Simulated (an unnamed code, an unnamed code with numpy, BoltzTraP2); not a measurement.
## BAs: polar coupling, polarons and model mobilities

Estimate the carrier mobilities of BAs from masses, dielectric constants, phonons and deformation potentials. The cell was relaxed beforehand at this level; its volume lies 2.0 % over that of the starting entry.

Main program and level: unnamed code; DFT PBE, scalar-relativistic, plane waves, PAW.

**What experiment says.**

For BAs, zinc blende (CVT-grown single crystal, 100 K), “Thermal expansion coefficients of high thermal conducting BAs and BP materials” (2019, arxiv:1906.04101) gives, by single-crystal XRD (Mo K-alpha): lattice constant a (cubic a at 100 K) 4.7741 ± 0.0015 Å.

“Basic Physical Properties of Cubic Boron Arsenide” (2019, arxiv:1911.11281) reports for BAs, zinc blende, by UV-visible absorption (single crystal grown by chemical vapor transport, 300 K): band gap (indirect optical gap from absorption edge) 1.82 eV [room-temperature optical absorption edge, not a zero-temperature fundamental gap].

Most raw output is cut from this account.

### 1. Set-up

It takes space group F-43m (No. 216, cubic). Conventional cell: a = 4.809 Å, b = 4.809 Å, c = 4.809 Å, α = 90.00°, β = 90.00°, γ = 90.00°. B has 4 As at 2.08 Å nearest. As has 4 B at 2.08 Å nearest. Farther neighbours are not listed.

### 2. Tighter thresholds

The runs that follow take small differences, which need a base closer to rest than an ordinary relaxation gives.

File input.yaml:

```yaml
crystal:
  lattice:
    - [0.0, 2.4044111616, 2.4044111616]
    - [2.4044111616, 0.0, 2.4044111616]
    - [2.4044111616, 2.4044111616, 0.0]
  atoms:
    - { symbol: B, position: [0.0, 0.0, 0.0] }
    - { symbol: As, position: [0.75, 0.75, 0.75] }
kpoints:
  mp_grid: { grid: [10, 10, 10] }
hamiltonian:
  xc: pbe
scf:
  occupations: { method: fixed }
output:
  forces: true
  stress: true
  eigenvalues: true
relax:
  adjacent_minimum: "off"
  f_tol: 0.001
  max_steps: 60
  cell: { stress_tol: 0.01 }
```

On the command line:

```
$ dft run input.yaml --threads 2 --pin off --max-ram 5120MiB --backend cpu --events-out ev --progress --plain --runs-dir out
```

It took 1.8 s on 2 threads of AMD EPYC 9R45, shared host; peak memory 0.38 GiB.

Little changed from the start: no atom moved by 0.005 Å and no cell edge by 0.1 %.

This step gave:

| Item | Value |
| --- | --- |
| free energy | -5012.1050 eV |
| pressure | 1.63e-4 GPa |
| energy per atom | -2506.0525 eV |
| volume per atom | 13.90 Å³ |
| VBM k | 0, 0, 0 |
| CBM k | 0, 0.4, 0.4 |
| gap on the ground-state mesh | 1.204 eV |
| direct gap on the ground-state mesh | 3.256 eV |

### 3. Curvature at the band edges

Central differences along 13 directions give the curvature at each extremum. Two step lengths are used, which the caption names.

File input.yaml:

```yaml
crystal:
  lattice:
    - [0.0, 2.4046442926, 2.4046442926]
    - [2.4046442926, 0.0, 2.4046442926]
    - [2.4046442926, 2.4046442926, 0.0]
  atoms:
    - { symbol: B, position: [0.0, 0.0, 0.0] }
    - { symbol: As, position: [0.75, 0.75, 0.75] }
kpoints:
  mp_grid: { grid: [10, 10, 10] }
hamiltonian:
  xc: pbe
scf:
  occupations: { method: gaussian, width: 0.01 }
  n_extra_bands: 8
output:
  eigenvalues: true
  eigenstates:
    kpoints:
      - [0.0, 0.397960104, 0.397960104]
      - [0.0, 0.401021792, 0.401021792]
      - [0.003061688, 0.397960104, 0.401021792]
      - [0.003061688, 0.401021792, 0.397960104]
      - [0.00216494, 0.400125044, 0.402289985]
      - [-0.00216494, 0.400125044, 0.397960104]
      - [0.00216494, 0.402289985, 0.400125044]
      - [-0.00216494, 0.397960104, 0.400125044]
      [... 98 more points cut here ...]
checkpoint:
  read: start.run
  write: ck
  compress: false
  write_wavefunctions: false
  write_every: 100000
```

Run time: 0.83 s. Hardware: 2 threads; peak memory 0.35 GiB; 1.5 s of CPU time.

Numbers from this step:

- gap: 1.204 eV
- least direct gap at the extrema: 3.256 eV

Principal masses from central differences at 0.008 and 0.03 1/Å; none where several bands meet, where no mass tensor could be fitted or where the gap at the point is too small for a parabola. Band extrema:

```tsv
band	point	k1	k2	k3	valleys in the zone	degeneracy	E - E_VBM (eV)	direct gap there (eV)	m1 (m_e)	m2 (m_e)	m3 (m_e)	DOS mass of one valley (m_e)	conductivity mass (m_e)	non-parabolicity (1/eV)
conduction	Γ-X 0.80	0	0.398	0.398	6	1	1.204	4.965	0.216	0.216	1.09	0.371	0.295	-
valence	Γ	0	0	0	1	3	0	3.256	-	-	-	-	-	-
```

The refined gap is 1.204 eV, within a few meV of the value on the ground-state mesh. The valence top is threefold here, which spin–orbit coupling would split.

### 4. Deformation potentials

Levels of different cells share no zero. Differences between bands need none; single edges are taken against the potential at the nuclei and a deep semicore band.

This step: DFT PBE, scalar-relativistic, plane waves, PAW (unnamed code with numpy post-processing).

Numbers from this step:

```yaml
bulk_modulus: 131.6 GPa
conduction_volume_potential: -0.277 eV, from the deepest semicore band
valence_volume_potential: -1.262 eV, from the deepest semicore band
c11: 267 GPa
c12: 63.8 GPa
c44: 144.9 GPa
shear_deformation_potential_b: -3.197 eV (Bir-Pikus, valence band at Γ)
shear_deformation_potential_d: -4.268 eV (Bir-Pikus, valence band at Γ)
u_of_the_delta_valleys: 12.83 eV, Herring-Vogt Xi_u of that conduction valley
effective_acoustic_potentials: 8.16, 6.88 eV, electrons and holes, as the scattering model takes them: the volume part, with a shear part where a uniaxial potential or b and d were obtained; below cubic symmetry the r.m.s. over the strain directions that were run, each counted once
volume_deformation_potential_of_the_gap: 0.985 eV, dE_gap/dlnV
pressure_coefficient_of_the_gap: -7.5 meV/GPa
```

Central differences at +-0.005; hydro per unit volume strain; trig: xy = yz = xz; mean over a degenerate set; potential at the nuclei: smooth potential under a Gaussian of 0.2 Å, mean over atoms; neither reference gives absolute potentials. Deformation, by row:

```tsv
strain	band	point	kx (Å⁻¹)	ky (Å⁻¹)	kz (Å⁻¹)	dE/d(strain), from the electrostatic potential at the nuclei (eV)	the same from the deepest semicore band (eV)	lowest branch less the mean (eV)	highest branch less the mean (eV)
hydro	conduction	Γ-X 0.80	1.04	0	0	1.622	-0.277	-	-
hydro	valence	Γ	0	0	0	0.637	-1.262	0	0
zz	conduction	Γ-X 0.80	1.04	0	0	-2.657	-4.552	-	-
zz	conduction	Γ-X 0.80	0	0	1.04	10.17	8.279	-	-
zz	valence	Γ	0	0	0	0.637	-1.258	-6.393	3.197
trig	conduction	Γ-X 0.80	1.04	0	0	0.043	0.05	-	-
trig	valence	Γ	0	0	0	-0.003	0.004	-14.79	7.392
```

One per cent more volume, by uniform scaling, moves the gap of 1.20 eV by +10 meV.

### 5. Linear response at Γ

The response to fields and displacements at Γ gives ε∞, the Born charges and the optical modes.

This step: DFT PBE, scalar-relativistic, plane waves, PAW (unnamed code).

input.yaml, the sections that differ from step 3:

```yaml
scf:
  occupations: { method: fixed }
output:
  eigenvalues: true
phonons:
  method: dfpt
  dielectric: true
  rigid_motions: translations
# crystal, kpoints, hamiltonian: as in step 3
# checkpoint: removed
```

It took 10 s on 2 threads; peak memory 0.62 GiB.

Numbers from this step:

- Γ frequencies: 0, 0, 0, 677.4, 677.4, 677.4 cm⁻¹ (negative: imaginary), no LO-TO term
- point group: -43m

ε∞:

```
9.86 0.00 0.00
0.00 9.86 0.00
0.00 0.00 9.86
```

ε₀ (ions relaxed, fixed cell):

```
9.94 0.00 0.00
0.00 9.94 0.00
0.00 0.00 9.94
```

Born charge (rows field, columns displacement) (e), principal values of the symmetric part by kind of site:

```tsv
atom	atoms with these values	low	middle	high	mean
B1	1	-0.4425	-0.4425	-0.4425	-0.4425
As2	1	0.4425	0.4425	0.4425	0.4425
```

In full for B1:

```
-0.4425  0.0000  0.0000
 0.0000 -0.4425  0.0000
 0.0000  0.0000 -0.4425
```

Transverse modes. Lines of the infrared spectrum (strongest = 100):

```tsv
position (cm⁻¹)	label	IR intensity ((D/A)^2/amu), degenerate modes summed, relative
677	T2	100
```

No LO-TO term; unit eigenvectors of the mass-weighted matrix. The modes at Γ (shares of kinetic energy by element, %):

```tsv
mode	frequency (cm⁻¹)	symmetry	B %	As %
1	0.0	T2	13	87
2	0.0	T2	13	87
3	0.0	T2	13	87
4	677.4	T2	87	13
5	677.4	T2	87	13
6	677.4	T2	87	13
```

Displacements in mode 5 (677.4 cm⁻¹), the largest set to 1:
```
B1   1.00  0.00  0.00
As2 -0.14  0.00  0.00
```

The ions add only 0.08 to the dielectric constant, as the Born charges are small.

### 6. Models fed with these numbers

The masses and dielectric data now enter closed formulas: Feynman's polaron for polar coupling, and, with the potentials and the stiffness, relaxation times for acoustic, polar and impurity scattering.

This step: DFT PBE, scalar-relativistic, plane waves, PAW (unnamed code with numpy post-processing).

This step gave:

* electron hydrogenic level: 40.6 meV, effective-mass donor or acceptor, conductivity mass and static constant
* electron bohr radius: 17.8 Å
* hole hydrogenic level: 38.9 meV, effective-mass donor or acceptor, conductivity mass and static constant
* hole bohr radius: 18.6 Å
* Fröhlich estimate of the gap shift: -1.1 meV, zero-point, weak-coupling estimate
* Wannier exciton binding: 20.2, 19.9 meV, with eps_inf and with eps_static

Parabolic valleys; elastic rates added, polar scattering with in-scattering (Rode's ladder). Electrons at 300 K, model:

```tsv
n = N_ionised (cm^-3)	mobility (cm²/Vs)	|S| (uV/K)	conductivity (S/cm)	power factor (uW/cm K²)
1.00e15	3660	1075	0.587	0.678
1.00e16	3020	893	4.83	3.85
1.00e17	1800	728	28.9	15.3
1.00e18	746	565	120	38.2
1.00e19	341	363	547	72.2
1.00e20	251	149	4020	89.8
```

Parabolic valleys; elastic rates added, polar scattering with in-scattering (Rode's ladder). Holes at 300 K, model:

```tsv
n = N_ionised (cm^-3)	mobility (cm²/Vs)	|S| (uV/K)	conductivity (S/cm)	power factor (uW/cm K²)
1.00e15	4660	1025	0.747	0.786
1.00e16	3750	845	6.01	4.29
1.00e17	2130	681	34.2	15.9
1.00e18	832	519	133	36
1.00e19	350	321	561	57.8
1.00e20	194	125	3110	48.8
```

Isotropic Froehlich model, one effective LO mode; binding, v, w, mass and radius near 0 K, while the mobility takes v and w at 300 K. Polarons, by row:

```tsv
carrier	Froehlich alpha	alpha hw (meV)	Feynman binding energy (meV)	v	w	model mass v²/w² (band masses)	radius (Å)	Hellwarth mobility at 300 K (cm²/Vs)
electron	0.00631	0.532	0.534	2.95	2.95	1	359	35500
hole	0.00657	0.554	0.556	2.95	2.95	1	337	35600
```

300 K, model. Mobility against carriers; values in cm²/Vs:

```tsv
carriers (cm^-3)	electron, mobility	hole, mobility
1.0e15	3660	4660
1.0e16	3020	3750
1.0e17	1800	2130
1.0e18	746	832
1.0e19	341	350
1.0e20	251	194
```

Models at n = N_ionised = 1e16 cm^-3; no intervalley or optical deformation scattering. The electron mobility by temperature; values in cm²/Vs:

```tsv
temperature (K)	Hellwarth polaron	acoustic	polar optical	impurity	total
100	9.4e6	21600	7.5e7	12700	6070
150	5.2e5	11700	3.0e6	20200	5440
200	1.3e5	7630	5.7e5	28500	4510
300	35500	4150	98500	46600	3020
400	19000	2700	38200	66600	2120
500	13100	1930	21100	88100	1580
700	8530	1160	10700	1.4e5	993
```

Models at n = N_ionised = 1e16 cm^-3; no intervalley or optical deformation scattering. The hole mobility by temperature; values in cm²/Vs:

```tsv
temperature (K)	Hellwarth polaron	acoustic	polar optical	impurity	total
100	9.4e6	28100	7.5e7	13700	7060
150	5.2e5	15300	3.0e6	21800	6550
200	1.3e5	9950	5.7e5	30600	5520
300	35600	5420	99000	50200	3750
400	19000	3520	38400	71800	2650
500	13100	2520	21200	95100	1980
700	8560	1520	10800	1.5e5	1250
```

Formulas: α = (e²/4πε₀ħ)(1/ε∞ − 1/ε₀)√(m/2ħω) with the density-of-states mass of one valley; Feynman's variational v and w at temperature (Ōsaka), with Hellwarth's mobility on the conductivity mass; acoustic rate ∝ D² kT g(E)/C; Brooks–Herring impurities; elastic rates added at each energy, and the polar term solved with its in-scattering on Rode's ladder of energies E ± ħω; hydrogenic level 13.6 eV · m/ε₀² on the conductivity mass. The relaxation-time rows were computed again from the same inputs, since a first pass had left out the in-scattering and read low.

The models took:

| Property | Result |
| --- | --- |
| masses from | DFT PBE, scalar-relativistic, plane waves, PAW  |
| coupling from | DFT PBE, scalar-relativistic, plane waves, PAW  |
| ε∞ | 9.86  |
| ε static | 9.939  |
| LO energy | 84.32 meV, effective (Hellwarth-Biaggio B) |
| longitudinal modulus | 301.6 GPa |
| potential reference | deepest semicore band  |
| electron DOS mass | 0.371 m_e, one valley and band |
| electron conductivity mass | 0.295 m_e |
| electron valleys or bands | 6  |
| electron deformation potential | 8.16 eV (0.5 at least) |
| hole DOS mass | 0.402 m_e, one valley and band |
| hole conductivity mass | 0.282 m_e |
| hole valleys or bands | 3  |
| hole deformation potential | 6.88 eV (0.5 at least) |

### 7. Results

```json
{"electron polaron": "α = 0.00631, binding 0.534 meV, Hellwarth mobility (polar modes) 35500 cm²/Vs at 300 K", "hole polaron": "α = 0.00657, binding 0.556 meV, Hellwarth mobility (polar modes) 35600 cm²/Vs at 300 K", "electron mobility, model, 300 K, 1e17 cm⁻³": "1800 cm²/Vs", "hole mobility, model, 300 K, 1e17 cm⁻³": "2130 cm²/Vs", "electron hydrogenic level": "40.6 meV, effective-mass donor or acceptor, conductivity mass and static constant", "electron bohr radius": "17.8 Å", "hole hydrogenic level": "38.9 meV, effective-mass donor or acceptor, conductivity mass and static constant", "hole bohr radius": "18.6 Å", "Fröhlich estimate of the gap shift": "-1.1 meV, zero-point, weak-coupling estimate", "Wannier exciton binding": "20.2, 19.9 meV, with eps_inf and with eps_static"}
```

In words: The relaxation-time mobilities include in-scattering, computed again from the inputs after a first pass without it. Both carriers couple weakly to the polar modes (α under 1), and a band picture holds. Two models stand side by side: the polaron model dresses the carrier and counts polar modes alone, while the relaxation-time model keeps the bare mass and adds acoustic and impurity scattering, so their mobilities need not agree. Hellwarth's formula also reads low where kT is well under the phonon energy, by about 3kT/2ħω. For electrons at 300 K and 1e16 cm⁻³ the acoustic scattering limits the model's mobility. For holes at 300 K and 1e16 cm⁻³ the acoustic scattering limits the model's mobility. These are closed-form models on parabolic, isotropic bands, good for trends. They leave out intervalley, optical deformation and piezoelectric scattering, so where polar coupling is weak the mobilities can be several times too high, for holes up to ten times. Semilocal functionals usually give gaps that are too small, and light masses that are too light along with them. Spin–orbit coupling is left out, which can shift and split bands of the heavier elements.

Comparison with the measured values:

```
                 quantity  measured              PBE
   lattice constant a (Å)    4.7741   4.809 (+0.7 %)
band gap (least gap) (eV)      1.82  1.20 (-0.62 eV)
```

Measured values from arxiv:1906.04101 (2019) and arxiv:1911.11281 (2019).

How well it matches: The lattice constant a is off by +0.7 %: fair agreement. The band gap is off by -0.62 eV: a clear miss. Local and semilocal functionals usually give gaps below the measured ones. An optical gap can lie under the band gap by the exciton's binding. Zero-point and thermal motion shift the measured gap. The grades are ours: good and fair within 0.7 and 1.5 % for the lattice constant a. Zero-point motion and thermal expansion (measured at up to 100 K) are not in the computed lattice constants. As a rule both would widen the computed cell, so the excess over experiment is if anything larger than shown.

[Launcher and loader lines and one remark on files are left out of these logs.]

[Logs are printed without paths, hosts, clocks, repeated set-up lines and the standing remarks that a program may print on its own settings, such as how far it seeks lower states.]

[Hosts, paths, dates, database ids (printed as entryN), source tags and the programs' standing remarks are cut or masked in the printed files.]
